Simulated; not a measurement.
# Collinear magnetic orders of CsNiCl3, part 2 of 2

A self-consistent run ends on one state, which hangs on the start. Several orders of CsNiCl3 are therefore started and their energies compared.

Plane-wave spin-polarised DFT; first run at PBEsol with U = 6 eV on Ni d; each input names its own settings.

So far. Step 2 (Run 1 (ferro ++)): The run ends ferromagnetic, with moments up to 1.65 μB. Step 3 (Start 2: antiferro +−): The run ends antiferromagnetic, with moments up to 1.65 μB, 0.834 meV an atom below the first run in free energy.

### 4. Run 3 (antiferro q=(0,0,1/2) +−+−)

Level of this step: PBEsol with U = 6 eV on Ni d; plane-wave spin-polarised DFT, collinear, default PAW files, self-consistent single point.

Wavevectors q are in fractions of the reciprocal vectors of the first cell as typed.

The shells start from the occupation matrices of the lowest run so far, in the hope that the orders share one orbital state.

This order needs a doubled cell of 20 atoms.

Contents of input.yaml:

```yaml
crystal:
  lattice:
    - [7.1185, 0.0, 0.0]
    - [-3.55925, 6.1648018368, 0.0]
    - [0.0, 0.0, 11.817]
  atoms:
    - { symbol: Cs, position: [0.3333333333, 0.6666666667, 0.375] }
    - { symbol: Cs, position: [0.3333333333, 0.6666666667, 0.875] }
    - { symbol: Cs, position: [0.6666666667, 0.3333333333, 0.125] }
    - { symbol: Cs, position: [0.6666666667, 0.3333333333, 0.625] }
    - { symbol: Ni, position: [0.0, 0.0, 0.0], spin: 2.0 }
    - { symbol: Ni, position: [0.0, 0.0, 0.5], spin: -2.0 }
    - { symbol: Ni, position: [0.0, 0.0, 0.25], spin: 2.0 }
    - { symbol: Ni, position: [0.0, 0.0, 0.75], spin: -2.0 }
    - { symbol: Cl, position: [0.15432, 0.30864, 0.125] }
    - { symbol: Cl, position: [0.15432, 0.30864, 0.625] }
    - { symbol: Cl, position: [0.84568, 0.15432, 0.375] }
    - { symbol: Cl, position: [0.84568, 0.15432, 0.875] }
    - { symbol: Cl, position: [0.69136, 0.84568, 0.125] }
    - { symbol: Cl, position: [0.69136, 0.84568, 0.625] }
    - { symbol: Cl, position: [0.84568, 0.69136, 0.375] }
    - { symbol: Cl, position: [0.84568, 0.69136, 0.875] }
    - { symbol: Cl, position: [0.15432, 0.84568, 0.125] }
    - { symbol: Cl, position: [0.15432, 0.84568, 0.625] }
    - { symbol: Cl, position: [0.30864, 0.15432, 0.375] }
    - { symbol: Cl, position: [0.30864, 0.15432, 0.875] }
magnetization:
  spin_polarized: true
kpoints:
  mp_grid: { grid: [6, 6, 3] }
hamiltonian:
  xc: pbesol
  hubbard:
    occupation_matrices:
      a2_more:
        matrix:
          - [0.9973, 0.0, 0.0, 0.0, 0.0]
          - [0.0, 0.9969, 0.0, 0.0, -0.0002]
          - [0.0, 0.0, 0.9969, -0.0002, 0.0]
          - [0.0, 0.0, -0.0002, 0.9979, 0.0]
          - [0.0, -0.0002, 0.0, 0.0, 0.9979]
      a2_less:
        matrix:
          - [0.9948, 0.0, 0.0, 0.0, 0.0]
          - [0.0, 0.4496, 0.0, 0.0, -0.3798]
          - [0.0, 0.0, 0.4496, -0.3798, 0.0]
          - [0.0, 0.0, -0.3798, 0.732, 0.0]
          - [0.0, -0.3798, 0.0, 0.0, 0.732]
      a3_more:
        matrix:
          - [0.9973, 0.0, 0.0, 0.0, 0.0]
          - [0.0, 0.9969, 0.0, 0.0, 0.0002]
          - [0.0, 0.0, 0.9969, 0.0002, 0.0]
          - [0.0, 0.0, 0.0002, 0.9979, 0.0]
          - [0.0, 0.0002, 0.0, 0.0, 0.9979]
      a3_less:
        matrix:
          - [0.9948, 0.0, 0.0, 0.0, 0.0]
          - [0.0, 0.4496, 0.0, 0.0, 0.3798]
          - [0.0, 0.0, 0.4496, 0.3798, 0.0]
          - [0.0, 0.0, 0.3798, 0.732, 0.0]
          - [0.0, 0.3798, 0.0, 0.0, 0.732]
    sites:
      - { site: 4, l: d, u_eff: 6.0, starting_ns: [{ spin: up, occupation_matrix: a2_more }, { spin: down, occupation_matrix: a2_less }] }
      - { site: 5, l: d, u_eff: 6.0, starting_ns: [{ spin: up, occupation_matrix: a2_less }, { spin: down, occupation_matrix: a2_more }] }
      - { site: 6, l: d, u_eff: 6.0, starting_ns: [{ spin: up, occupation_matrix: a3_more }, { spin: down, occupation_matrix: a3_less }] }
      - { site: 7, l: d, u_eff: 6.0, starting_ns: [{ spin: up, occupation_matrix: a3_less }, { spin: down, occupation_matrix: a3_more }] }
scf:
  occupations: { method: fermi_dirac, width: 0.05 }
  lower_state_search: "off"
checkpoint:
  write: ground.run
  compress: false
  write_wavefunctions: false
  write_every: 100000
```

Run with:

```
$ dft run input.yaml --threads 8 --pin off --max-ram 16384MiB --backend cpu --events-out ev --progress --plain --runs-dir out
```

Numbers of over 12 decimals in the logs are rounded to 6 here.

What it wrote:

```text
[...]
Crystal: 20 atoms, lattice volume = 518.579 Å³
Basis set: ecut = 420 eV, 10089 PW (Γ)
Bands: 120, of which v1, the nominal top of the filled ones, is band 96 counted from 1 (95 counted from 0)
Symmetry: 12 space group operations
[...]
k-points: 14 of 108 (time reversal used)
[...]
Starting moments: Σ|m| = 8 μB on 4 of 20 sites
[...]
Free energy (F): -58312.044825 eV
[...]
Internal energy: -58312.044825 eV  (E = F + TS)
E sigma→0 (E₀):  -58312.044825 eV
Fermi energy:    5.183126 eV
[...]
--- Specified on-site occupations, and those of the state reported ---
  electrons in the specified blocks: 33.3796 specified, 33.3800 found
[...]
Occupation matrices written to <dir>
[key lines of the parts left out:]
SCF converged after 12 iterations
Magnetization: 0.0000 μB (96.0000 up, 96.0000 down)
```

Run time: 34 s. Hardware: 8 threads of Arm Neoverse N1, shared host; peak memory 3.1 GiB.

Site moment by atom:

```tsv
atom	site moment (μB)
Cs1	0.00
Cs2	0.00
Cs3	-0.01
Cs4	0.01
Ni5	1.65
Ni6	-1.65
Ni7	1.65
Ni8	-1.65
Cl9	0.08
Cl10	-0.08
Cl11	0.00
Cl12	0.00
Cl13	0.08
Cl14	-0.08
Cl15	0.00
Cl16	0.00
Cl17	0.08
Cl18	-0.08
Cl19	0.00
Cl20	0.00
```

The run ends antiferromagnetic, with moments up to 1.65 μB, 0.394 meV an atom below the first run in free energy.

### 5. Start 4: ferro ++

The density is converged from the given moments; the state reached depends on that start.

An open shell under U can end in several orbital states, so this order is run again from the occupation matrices of the lowest run so far.

Contents of input.yaml:

```yaml
crystal:
  lattice:
    - [7.1185, 0.0, 0.0]
    - [-3.55925, 6.1648018368, 0.0]
    - [0.0, 0.0, 5.9085]
  atoms:
    - { symbol: Cs, position: [0.3333333333, 0.6666666667, 0.75] }
    - { symbol: Cs, position: [0.6666666667, 0.3333333333, 0.25] }
    - { symbol: Ni, position: [0.0, 0.0, 0.0], spin: 2.0 }
    - { symbol: Ni, position: [0.0, 0.0, 0.5], spin: 2.0 }
    - { symbol: Cl, position: [0.15432, 0.30864, 0.25] }
    - { symbol: Cl, position: [0.84568, 0.15432, 0.75] }
    - { symbol: Cl, position: [0.69136, 0.84568, 0.25] }
    - { symbol: Cl, position: [0.84568, 0.69136, 0.75] }
    - { symbol: Cl, position: [0.15432, 0.84568, 0.25] }
    - { symbol: Cl, position: [0.30864, 0.15432, 0.75] }
magnetization:
  spin_polarized: true
kpoints:
  mp_grid: { grid: [6, 6, 6] }
hamiltonian:
  xc: pbesol
  hubbard:
    occupation_matrices:
      a2_more:
        matrix:
          - [0.9973, 0.0, 0.0, 0.0, 0.0]
          - [0.0, 0.9969, 0.0, 0.0, -0.0002]
          - [0.0, 0.0, 0.9969, -0.0002, 0.0]
          - [0.0, 0.0, -0.0002, 0.9979, 0.0]
          - [0.0, -0.0002, 0.0, 0.0, 0.9979]
      a2_less:
        matrix:
          - [0.9948, 0.0, 0.0, 0.0, 0.0]
          - [0.0, 0.4496, 0.0, 0.0, -0.3798]
          - [0.0, 0.0, 0.4496, -0.3798, 0.0]
          - [0.0, 0.0, -0.3798, 0.732, 0.0]
          - [0.0, -0.3798, 0.0, 0.0, 0.732]
      a3_more:
        matrix:
          - [0.9973, 0.0, 0.0, 0.0, 0.0]
          - [0.0, 0.9969, 0.0, 0.0, 0.0002]
          - [0.0, 0.0, 0.9969, 0.0002, 0.0]
          - [0.0, 0.0, 0.0002, 0.9979, 0.0]
          - [0.0, 0.0002, 0.0, 0.0, 0.9979]
      a3_less:
        matrix:
          - [0.9948, 0.0, 0.0, 0.0, 0.0]
          - [0.0, 0.4496, 0.0, 0.0, 0.3798]
          - [0.0, 0.0, 0.4496, 0.3798, 0.0]
          - [0.0, 0.0, 0.3798, 0.732, 0.0]
          - [0.0, 0.3798, 0.0, 0.0, 0.732]
    sites:
      - { site: 2, l: d, u_eff: 6.0, starting_ns: [{ spin: up, occupation_matrix: a2_more }, { spin: down, occupation_matrix: a2_less }] }
      - { site: 3, l: d, u_eff: 6.0, starting_ns: [{ spin: up, occupation_matrix: a3_more }, { spin: down, occupation_matrix: a3_less }] }
scf:
  occupations: { method: fermi_dirac, width: 0.05 }
  lower_state_search: "off"
checkpoint:
  write: ground.run
  compress: false
  write_wavefunctions: false
  write_every: 100000
```

What it wrote:

```text
[...]
Crystal: 10 atoms, lattice volume = 259.289 Å³
Basis set: ecut = 420 eV, 5017 PW (Γ)
Bands: 60, of which v1, the nominal top of the filled ones, is band 48 counted from 1 (47 counted from 0)
Symmetry: 24 space group operations
[...]
k-points: 28 of 216
[...]
Starting moments: Σ|m| = 4 μB on 2 of 10 sites
[...]
Free energy (F): -29156.018475 eV
[...]
Internal energy: -29156.018475 eV  (E = F + TS)
E sigma→0 (E₀):  -29156.018475 eV
Fermi energy:    5.197960 eV
[...]
--- Specified on-site occupations, and those of the state reported ---
  electrons in the specified blocks: 16.6898 specified, 16.6906 found
[...]
Occupation matrices written to <dir>
[key lines of the parts left out:]
SCF converged after 15 iterations
Magnetization: 4.0000 μB (50.0000 up, 46.0000 down)
```

Elapsed: 27 s, on 8 threads; peak memory 1.6 GiB.

The run ends ferromagnetic, with moments up to 1.65 μB.

It ends on the same state as the earlier run of this order.

### 6. Ranking

Lowest of the starts tried; no proof of the ground state. Ranking, by row:

```tsv
typed order	final state	order kept	energy over the lowest (meV an atom)	energy (meV a magnetic atom)	largest moment (μB)	net moment (μB a cell)	atoms
antiferro +-	antiferromagnetic	yes	0	0	1.65	0	10
antiferro q=(0,0,1/2) +-+-	antiferromagnetic	yes	0.441	2.203	1.65	0	20
ferro ++	ferromagnetic	yes	0.834	4.172	1.65	4	10
```

### 7. Check by the couplings

Couplings from a run on the lowest state (constrained moments), the nearest shells, then any above a tenth of the largest J:

```tsv
pair	distance (Å)	mean J (meV)	range within the shell (meV)
Ni–Ni	2.95	-1.13	0
Ni–Ni	5.91	0.0316	0
Ni–Ni	7.12	-0.0878	0
Ni–Ni	7.71	-0.0125	0
Ni–Ni	8.86	-8.0e-5	0
Ni–Ni	9.25	2.6e-4	0
```

With E = −Σ J e·e over ordered pairs, summed pair by pair out to 11.37 Å, the orders cost (meV a magnetic atom):

```tsv
typed order	self-consistent	from the couplings
antiferro +-	0.0	0.0
antiferro q=(0,0,1/2) +-+-	2.2	2.6
ferro ++	4.2	4.9
```

### 8. Results

* lowest state found: antiferromagnetic (typed antiferro +−)
* largest site moment in that state: 1.65 μB
* net moment a cell in that state: 0 μB
* next state: antiferromagnetic, 2.20 meV a magnetic atom higher

**Reading.** Of the runs that finished, the antiferromagnetic state from the start «antiferro +−» lies lowest, with moments up to 1.65 μB, 2.2 meV a magnetic atom below the next, another antiferromagnetic state. The moments on Ni change by no more than 1 % between the orders, so they keep their size. A coupling run on the lowest state with moments reads a negative rotation (-0.98 meV a cell at q = (0.33, 0.33, 0.00) of its cell, a point of a coarse mesh), so another order, collinear or not, may lie lower; for orders in the ranking the self-consistent energies outweigh this reading. The couplings rank the orders as the self-consistent runs do; the largest miss is 0.757 meV, on an order at 4.17 meV.

To bear in mind: Only 3 distinct collinear end states were compared; further patterns, canted and longer-period orders are not in the ranking. The cell is a database entry; whether it is the phase that this substance takes at low temperature was not checked, so the results belong to this structure alone. The program's own search for lower states was off in the run that this rests on.

[Logs and program files are shortened in this print: banners, set-up blocks, solver, clock and traceback lines can be left out without a mark of their own.]

[Logs are printed without paths, hosts, clocks, repeated set-up lines and the standing remarks that a program may print on its own settings, such as how far it seeks lower states.]

[Hosts, paths, dates, database ids (printed as entryN), source tags and the programs' standing remarks are cut or masked in the printed files.]

[Where a cell is said to come from a database of computed structures, the database is the Materials Project.]
